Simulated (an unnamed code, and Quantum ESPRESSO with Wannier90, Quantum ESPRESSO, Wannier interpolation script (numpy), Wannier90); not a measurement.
## MnHg: Hall conductivities by two programs

Aim: run one cell of MnHg through two programs and see how far the Hall conductivities agree.

Main program and level: unnamed code, and Quantum ESPRESSO with Wannier90; PBE, plane waves, spinors with spin–orbit coupling; Wannier interpolation.

### Step 1. The starting structure

The structure is tetragonal, space group P4/mmm (No. 123). The conventional cell has a = 3.288 Å, b = 3.288 Å, c = 3.313 Å, α = 90.00°, β = 90.00°, γ = 90.00°. Mn has 8 Hg at 2.85 Å nearest. Nearest to Hg lie 8 Mn at 2.85 Å. Farther neighbours are not listed.

The cell is taken from the Crystallography Open Database. 

### Step 2. SCF on spinors, the unnamed code

Without spin–orbit coupling the anomalous Hall conductivity of a collinear magnet vanishes, so the run uses two-component states. It also sets the energy scale for the windows of the Wannier step. With the coupling on, the direction of the moments lowers the symmetry and decides which components may be finite. A path through the zone is solved too, as a test for the model.

Starting order: parallel moments, majority spin along (0.00, 0.00, 1.00).

File input.yaml:

```yaml
crystal:
  lattice:
    - [3.288, 0.0, 0.0]
    - [0.0, 3.288, 0.0]
    - [0.0, 0.0, 3.313]
  atoms:
    - { symbol: Mn, position: [0.5, 0.5, 0.5], spin: 3.5, spin_axis: [0.0, 0.0, 1.0] }
    - { symbol: Hg, position: [0.0, 0.0, 0.0] }
kpoints:
  mp_grid: { grid: [6, 6, 6] }
  band_path:
    path:
      - [0.0, 0.0, 0.0]
      - [0.0, 0.5, 0.0]
      - [0.5, 0.5, 0.0]
      - [0.0, 0.0, 0.0]
      - [0.0, 0.0, 0.5]
      - [0.0, 0.5, 0.5]
    npoints: 15
scf:
  occupations: { method: fermi_dirac, width: 0.05 }
  n_extra_bands: 19
  max_iter: 120
hamiltonian:
  xc: pbe
  pseudopotentials: { kind: nc_fr }
magnetization:
  noncollinear: true
  spin_orbit: true
basis:
  ecutwfc: 1040.0
output:
  write_bands: true
  eigenvalues: true
checkpoint:
  write: ck
```

Started as:

```sh
$ dft run input.yaml --threads 2 --pin off --max-ram 6144MiB --backend cpu --events-out ev --progress --plain --runs-dir out
```

Numbers of over 12 decimals in the logs are rounded to 6 here.

Log:

```text
Warning: basis.ecutwfc = 1040 eV is below the records' recommended 1306.14654 eV, and the density's cutoff is lower with it unless basis.ecutrho_ratio is high enough to keep the records' density cutoff: compare with a run at a higher cutoff
scf.n_extra_bands = 19 over 35 filled bands (N_el = 35.0): the run solves 54 bands
Engine: dft, x86_64-unknown-linux-gnu
Pseudopotentials: kind: nc_fr
[...]
k-point 0: bands = [... 31 lower, 14.4161, 14.4612, 17.0053, 17.0337, 18.1574, 18.2095, 18.2302, 20.5929, ... 15 higher]
  k-point 1: bands = [... 31 lower, 14.2529, 14.3588, 16.7669, 16.9072, 17.7087, 17.8760, 18.1572, 18.7597, ... 15 higher]
  k-point 2: bands = [... 31 lower, 13.8943, 14.2387, 14.6912, 15.7187, 16.7001, 17.2281, 17.3667, 18.0489, ... 15 higher]
  k-point 39: bands = [... 31 lower, 14.7413, 14.9731, 15.2176, 17.0501, 17.1716, 18.6517, 18.6588, 20.1254, ... 15 higher]
[key lines of the parts left out:]
SCF converged after 11 iterations
Magnetization: |M| = 3.9757 μB,  M = (+0.0000, +0.0000, +3.9757) μB
Free energy (F): -7503.406643 eV
Fermi energy:    16.705867 eV
```

Elapsed: 32 s, on 2 threads of Intel Xeon 6975P-C (Granite Rapids), shared host; peak memory 0.81 GiB; 63 s of CPU time.

Read from the output:

```yaml
fermi_energy: 16.71 eV
magnetization: 3.976 μB
```

The run ends ferromagnetic, in the typed pattern.

The cutoff lies under the one recommended for these potentials, to save time; total energies need not be converged at it.

### Step 3. Wannier functions

Hall sums need up to millions of k-points, far too many to solve directly. Wannier functions carry the Hamiltonian from a coarse mesh to any point. States in the frozen window are kept exactly on the mesh, and the wide outer window gives the s and p orbitals states to project on.

Trial orbitals: Mn 4s, Mn 4p, Mn 3d, Hg 6s, Hg 6p and Hg 5d (36 spinor functions). The windows are counted from the Fermi energy of the run before: outer to 36.4 eV above it, frozen to 3.0 eV.

input.yaml, the sections that differ from step 2:

```yaml
kpoints:
  mp_grid: { grid: [6, 6, 6] }
checkpoint:
  read: ck
  post_process_only: true
output:
  wannier:
    kmesh: [4, 4, 4]
    projections:
      - { species: Mn, l: s, shell: 4 }
      - { species: Mn, l: p, shell: 4 }
      - { species: Mn, l: d, shell: 3 }
      - { species: Hg, l: s, shell: 6 }
      - { species: Hg, l: p, shell: 6 }
      - { species: Hg, l: d, shell: 5 }
    seedname: w
    disentanglement:
      window: [6.7, 53.05]
      frozen_window: [6.7, 19.71]
      conv_tol: 1.0e-07
      mix: 0.5
    minimise: true
    conv_tol: 1.0e-05
    max_iter: 1500
    write_tb: true
    ahc: { kmesh: [16, 16, 16], sigma_tolerance_s_per_cm: 25.0 }
# crystal, scf, hamiltonian, magnetization, basis: as in step 2
```

Log:

```text
[...]
Mn: the file doesn't list 4p, so it is added from the neutral free atom
Hg: the file doesn't list 6p, so it is added from the neutral free atom
[...]
Crystal: 2 atoms, lattice volume = 35.817 Å³
Basis set: ecut = 1040 eV, 2761 PW (Γ)
Bands: 54, of which v1, the nominal top of the filled ones, is band 35 counted from 1 (34 counted from 0)
Symmetry: 8 space group operations + 8 with time reversal
[...]
k-point 2: bands = [... 31 lower, 13.8943, 14.2387, 14.6912, 15.7187, 16.7001, 17.2281, 17.3667, 18.0489, ... 15 higher]
  k-point 39: bands = [... 31 lower, 14.7413, 14.9731, 15.2176, 17.0501, 17.1716, 18.6517, 18.6588, 20.1254, ... 15 higher]
Wannier search: line search 1 of at most 1500: gauge-dependent spread (as the search counts it) 16.2045685 Å², largest recent change 5.6e0 Å² and fall left 4.3e-2 Å² against conv_tol 1.0e-5 Å², 0 stops escaped
[key lines of the parts left out:]
Magnetization: |M| = 3.9757 μB,  M = (+0.0000, -0.0000, +3.9757) μB
Free energy (F): -7503.406643 eV
Fermi energy:    16.705867 eV
```

Elapsed: 94 s, on 2 threads; peak memory 1.2 GiB; 3.1 min of CPU time.

Numbers from this step:

- gauge-invariant spread: 25.53 Å²
- total spread: 31.56 Å²
- line searches of the spread: 37
- subspace iterations: 68
- mean miss of frozen states between mesh points: 0.01250 eV

The run warns that some states missed the solver's threshold; the test on the path below shows whether that reached the model.

### Step 4. Interpolation on dense meshes

The Berry curvature peaks sharply where spin–orbit coupling splits states near the Fermi energy, so the sum is repeated on finer meshes, and a temperature smooths the occupation step.

A script picks the subspace from the projections, lowers the spread by a short descent, and takes spin and orbital operators from the orthonormalised projections. Pairs of states closer than 0.02 eV are damped in the spin and orbital sums (the key broadening serves the optics alone). Meshes are rounded to multiples of the Wannier mesh, and the results are averaged over the point group, which imposes its zeros and equalities. The tops of the windows are set anew from the energies on the Wannier mesh. The key l_leaves_out drops the listed p shells from the orbital operator. Vectors are given as (σ_yz, σ_zx, σ_xy). The axis is that of the majority spin, which the programs print as a positive magnetization (up less down electrons); the magnetic moment of electrons points against their spin, so papers that count along it give the other sign.

File berry.in:

```
seed = w
model = projections
fermi_energy = 16.70587
temperature = 300
threads = 2
electrons = 19
moments = 0.000 0.000 3.617  0.000 0.000 0.020
meshes = 20 20 20  44 44 44  64 64 64
reduce_mesh = true
outer_window = 6.7 52.88
frozen_window = 6.7 19.71
subspace_iterations = 15
spread_steps = 150
start = atomic
l_leaves_out = 2 5  # p shells of the metals
broadening = 0.1
plane = -0.5 -0.5 -0.0  1 0 0  0 1 0
plane_points = 61
node_window = 0.2
node_mesh = 14
tight_binding_limit = true
bands_file = bands.tsv
path = 0 0 0  0 0.5 0  0.5 0.5 0  0 0 0  0 0 0.5  0 0.5 0.5
check_window = 1.5
```

Started as:

```sh
$ python berry.py berry.in
```

Log:

```text
Wannier interpolation of Berry-phase quantities

 bands 92, functions 36, k-points 64 (4 4 4), neighbours 6
 states in the outer window: 66 to 75; frozen: 22 to 26
 subspace: Omega_I = 25.4857 A^2 after 15 iterations; least singular value of the projections 1.17e-01; spread descent 149 steps; share on the trial orbitals 0.9876
 total spread 31.5110 A^2
   n      centre (A)                     spread (A^2)
   1    1.6425    2.3162    1.6571     0.9935
   2    0.9232    1.6448    1.6566     1.0305
   3    1.6437    1.6446    0.9883     0.9886
   4    1.6439    1.6443    0.9327     1.0358
   5    2.3162    1.6455    1.6561     0.9934
   6    2.3648    1.6430    1.6564     1.0305
[...]
sums are averaged over 16 operations of the point group (8 with time reversal)
 Fermi level of the model for 19 electrons at 300 K: 16.6378 eV (-68 meV from the typed one)

 bands on the path within 1.5 eV of the Fermi level: miss against the run's own, r.m.s. 20.7 meV, largest 146 meV (682 levels)
 model ready after 16 s

 anomalous Hall conductivity at the Fermi level (S/cm)
   mesh            T = 0: yz          zx          xy    |  T: yz          zx          xy       seconds   points summed
   20   20   20          0.0         0.0       -34.5  |         0.0         0.0       -25.1       9.0      8000
   44   44   44          0.0         0.0       -33.0  |         0.0         0.0        17.1       8.8      8064
   64   64   64          0.0         0.0        -9.4  |         0.0         0.0         7.1      28.9     25920
 mesh 20 20 20: spin Hall z:xy x:yz y:zx     101.5      -8.0     -52.4; orbital    1005.1    1019.1    1070.0; Nernst   0.000   0.000  -0.507
 mesh 44 44 44: spin Hall z:xy x:yz y:zx     111.7     -21.4     -66.2; orbital    1005.8    1001.4    1043.9; Nernst   0.000   0.000  -0.285
 mesh 64 64 64: spin Hall z:xy x:yz y:zx     111.8     -14.8     -72.5; orbital    1005.0     998.6    1044.0; Nernst   0.000   0.000  -0.191
 without the off-diagonal position elements, mesh 44 44 44, at T:         0.0         0.0        27.7
 largest part removed by the averaging on the shifted mesh 20 20 20 (noise of model and mesh): ahc 14, shc 26, ohc 33

 at the Fermi level, T = 300 K: states below 18.999, density of states 1.313 /eV a cell
 anomalous Nernst conductivity yz zx xy (A/(m K)):     0.000     0.000    -0.191
 plasma energies xx yy zz (eV):    6.005    6.005    5.738
 spin moment of the model (muB):    0.000    0.000    3.997
 orbital moment about the atoms (muB):   0.0000   0.0000   0.0108
 spin Hall conductivity ((hbar/e) S/cm); rows current, columns field
   x         0.0        0.0        0.0
             0.0        0.0      -14.8
             0.0       72.5        0.0
   y         0.0        0.0       14.8
             0.0        0.0        0.0
           -72.5        0.0        0.0
   z         0.0      111.8        0.0
          -111.8        0.0        0.0
             0.0        0.0        0.0
 orbital (atom-centred) Hall conductivity ((hbar/e) S/cm); rows current, columns field
   x         0.0        0.0        0.0
             0.0        0.0      998.6
             0.0    -1044.0        0.0
   y         0.0        0.0     -998.6
             0.0        0.0        0.0
          1044.0        0.0        0.0
   z         0.0     1005.0        0.0
         -1005.0        0.0        0.0
             0.0        0.0        0.0
[...]
curvature map on 61 x 61 points: largest |Omega| x y z (A^2)        1.1        1.1       44.8

 touching points of neighbouring bands within 0.2 eV: 28 found (3 s; the search isn't exhaustive)
    k (fractional)              lower band  E-EF (eV)  Chern number
  -0.2761   0.0874   0.0000       19       0.171 line or unresolved
   0.1167   0.1624   0.1615       18       0.178 line or unresolved
   0.0861  -0.2759   0.0000       19       0.172 line or unresolved
   0.1243  -0.1701  -0.1685       18       0.159 line or unresolved
  -0.2713  -0.0475   0.0000       19       0.165 line or unresolved
  -0.0865  -0.2759   0.0000       19       0.172 line or unresolved
   0.2912   0.1540   0.0000       19       0.166 line or unresolved
   0.1397   0.2871   0.0000       19       0.171 line or unresolved
  -0.1618  -0.1165  -0.1611       18       0.179 line or unresolved
  -0.2694   0.0083   0.0000       19       0.162 line or unresolved
  -0.0070  -0.2693   0.0000       19       0.162 line or unresolved
   0.2997   0.1785   0.0000       19       0.140 line or unresolved
   0.1709   0.2969   0.0000       19       0.149 line or unresolved
   0.0000   0.0000  -0.2616       19       0.151       -1
   0.1706  -0.1247   0.1690       18       0.157 line or unresolved
   0.2803  -0.1112   0.0000       19       0.176 line or unresolved
  -0.1082  -0.1528   0.1537       18       0.198 line or unresolved
  -0.1221   0.2828   0.0000       19       0.174 line or unresolved
   0.2754   0.0830   0.0000       19       0.171 line or unresolved
   0.2739   0.0722   0.0000       19       0.169 line or unresolved
   0.0899   0.2765   0.0000       19       0.172 line or unresolved
   0.1114   0.2804   0.0000       19       0.174 line or unresolved
   0.0858   0.2758   0.0000       19       0.171 line or unresolved
   0.2820   0.1189   0.0000       19       0.176 line or unresolved
  -0.1334   0.2855   0.0000       19       0.172 line or unresolved
   0.3013  -0.1827   0.0000       19       0.134 line or unresolved
   0.0000   0.0000   0.2616       19       0.151       +1
  -0.1069   0.2795   0.0000       19       0.174 line or unresolved

 done after 74 s
```

Run time: 75 s. Hardware: 2 threads; peak memory 0.33 GiB; 2.2 min of CPU time.

Counting electrons on the dense mesh moves the Fermi energy by -68 meV from the typed one; the mesh and smearing of the self-consistent run and the miss of the model all enter. All sums of the script use the moved value.

The model follows the run's bands within 1.5 eV of the Fermi energy to 21 meV r.m.s. and 146 meV at worst, inside the 50 and 400 meV that were set as limits.

On the meshes from coarse to fine the Hall conductivity along the spin axis at 300 K reads -25, 17 and 7 S/cm. The value is small, and the last step changes it by about 10.

On the meshes from coarse to fine the spin Hall component z:xy at 300 K reads 102, 112 and 112 (hbar/e) S/cm. The last step changes it by under 1 %, so at the Fermi energy the sum has settled for this model.

T = 300 K, mesh [64, 64, 64]. Table of anomalous Hall conductivity, xy by shift of the Fermi energy, zero at the neutral filling:

```tsv
shift of the Fermi energy (eV)	anomalous Hall conductivity, xy (S/cm)
-1.50	-157
-1.35	-201
-1.20	-237
-1.05	-277
-0.95	-309
-0.80	-395
-0.65	-340
-0.50	-258
-0.35	-186
-0.20	-72.5
-0.05	-8.6
0.00	7.1
0.05	19.4
0.20	-34.3
0.35	-97.3
0.50	-291
0.65	-369
0.80	223
0.95	297
1.05	107
1.20	-6.6
1.35	-137
1.50	307
```

T = 300 K, mesh [64, 64, 64]. Table of spin Hall conductivity, z:xy by shift of the Fermi energy, zero at the neutral filling:

```tsv
shift of the Fermi energy (eV)	spin Hall conductivity, z:xy ((hbar/e) S/cm)
-1.50	274
-1.35	192
-1.20	150
-1.05	144
-0.95	136
-0.80	168
-0.65	191
-0.50	168
-0.35	155
-0.20	138
-0.05	120
0.00	112
0.05	99.8
0.20	27.9
0.35	-39.8
0.50	-177
0.65	-293
0.80	-224
0.95	-166
1.05	-136
1.20	-44.5
1.35	-29.1
1.50	-67.4
```

### Step 5. SCF on spinors, Quantum ESPRESSO

The second program starts from the same cell and the same pattern of moments (typed as fractions of the valence charge, somewhat larger).

Starting order: parallel moments, majority spin along (0.00, 0.00, 1.00).

File scf.in:

```
&control
  calculation = 'scf', prefix = 'w', outdir = './tmp', pseudo_dir = './pseudo'
/
&system
  ibrav = 0, nat = 2, ntyp = 2
  ecutwfc = 82
  occupations = 'smearing', smearing = 'fd', degauss = 0.003675
  nbnd = 55
  noncolin = .true., lspinorb = .true.
  starting_magnetization(1) = 0.350, angle1(1) = 0.0000, angle2(1) = 0.0000
/
&electrons
  conv_thr = 1e-09, mixing_beta = 0.4, mixing_mode = 'plain', electron_maxstep = 100
/
CELL_PARAMETERS angstrom
 3.28800000 0.00000000 0.00000000
 0.00000000 3.28800000 0.00000000
 0.00000000 0.00000000 3.31300000
ATOMIC_SPECIES
 Mn 1.0 Mn.upf
 Hg 1.0 Hg.upf
ATOMIC_POSITIONS crystal
 Mn 0.50000000 0.50000000 0.50000000
 Hg 0.00000000 0.00000000 0.00000000
K_POINTS automatic
 6 6 6 0 0 0
```

Started as:

```sh
$ OMP_NUM_THREADS=1 mpirun -n 2 pw.x -nk 2 -in scf.in > scf.out
```

Log:

```text
[excerpt: banner, timings and solver notes left out]
Program PWSCF v.7.5 starts
     bravais-lattice index     =            0
     lattice parameter (alat)  =       6.2134  a.u.
     unit-cell volume          =     241.7028 (a.u.)^3
     number of atoms/cell      =            2
     number of atomic types    =            2
     number of electrons       =        35.00
     number of Kohn-Sham states=           55
[...]
Called by *egterg:
     Called by h_psi:
     General routines
     Parallel routines
=------------------------------------------------------------------------------=
   JOB DONE.
=------------------------------------------------------------------------------=
=------------------------------------------------------------------------------=
   JOB DONE.
=------------------------------------------------------------------------------=
[key lines of the parts left out:]
total magnetization       =    -0.00    -0.00     3.98 Bohr mag/cell
!    total energy              =    -551.49476806 Ry
the Fermi energy is    16.7069 ev
convergence has been achieved in  12 iterations
```

The job ended (2 MPI ranks).

Read from the output:

```yaml
fermi_energy: 16.71 eV
magnetization: 0, 0, 3.98 μB
absolute_magnetization: 4.21 μB
```

The run ends ferromagnetic, in the typed pattern.

### Step 6. States on the Wannier mesh

This interface needs every point of a uniform mesh, without symmetry, and many empty states for the outer window.

File nscf.in:

```
&control
  calculation = 'nscf', prefix = 'w', outdir = './tmp', pseudo_dir = './pseudo', verbosity = 'low'
/
&system
  ibrav = 0, nat = 2, ntyp = 2
  ecutwfc = 82
  occupations = 'smearing', smearing = 'fd', degauss = 0.003675
  nbnd = 90
  noncolin = .true., lspinorb = .true.
  starting_magnetization(1) = 0.350, angle1(1) = 0.0000, angle2(1) = 0.0000
  nosym = .true., noinv = .true.
/
&electrons
  conv_thr = 1e-09, mixing_beta = 0.4, mixing_mode = 'plain', electron_maxstep = 100, diago_full_acc = .true.
/
CELL_PARAMETERS angstrom
 3.28800000 0.00000000 0.00000000
 0.00000000 3.28800000 0.00000000
 0.00000000 0.00000000 3.31300000
ATOMIC_SPECIES
 Mn 1.0 Mn.upf
 Hg 1.0 Hg.upf
ATOMIC_POSITIONS crystal
 Mn 0.50000000 0.50000000 0.50000000
 Hg 0.00000000 0.00000000 0.00000000
K_POINTS crystal
64
 0.0000000000 0.0000000000 0.0000000000 0.01562500
 0.0000000000 0.0000000000 0.2500000000 0.01562500
 0.0000000000 0.0000000000 0.5000000000 0.01562500
 ... (the rest of the uniform mesh)
```

Started as:

```sh
$ OMP_NUM_THREADS=1 mpirun -n 2 pw.x -nk 2 -in nscf.in > nscf.out
```

Log:

```text
[excerpt: banner, timings and solver notes left out]
[banner, memory and clock lines left out]
     bravais-lattice index     =            0
     lattice parameter (alat)  =       6.2134  a.u.
     unit-cell volume          =     241.7028 (a.u.)^3
     number of atoms/cell      =            2
     number of atomic types    =            2
     number of electrons       =        35.00
     number of Kohn-Sham states=           90
     kinetic-energy cutoff     =      82.0000  Ry
     charge density cutoff     =     328.0000  Ry
[...]
35.5821  35.6065  36.8858  37.6073  40.0220  40.0813  40.2480  40.3869
    40.7021  40.8339  41.0669  41.3455  42.3745  42.6629  43.8846  44.4883
    46.6053  46.6869  47.1011  47.1614  50.3650  50.5434  50.9907  51.1901
    52.7925  52.8549  53.4085  53.4769  53.6155  54.2632  54.5242  54.6871
    54.7850  54.9704
     the Fermi energy is    16.5984 ev
     (compare with:    16.7069 eV, computed in scf)
     XML data file, pseudopotentials, collected wavefunctions
```

Hardware: 2 MPI ranks.

[end of part 1 of 2]

[Logs and program files are shortened in this print: banners, set-up blocks, solver, clock and traceback lines can be left out without a mark of their own.]

[Logs are printed without paths, hosts, clocks, repeated set-up lines and the standing remarks that a program may print on its own settings, such as how far it seeks lower states.]

[Hosts, paths, dates, database ids (printed as entryN), source tags and the programs' standing remarks are cut or masked in the printed files.]

[Where a cell is said to come from a database of computed structures, the database is the Materials Project.]

[Lattice constants of own cells that a recipe calls measured were typed without a cited source.]
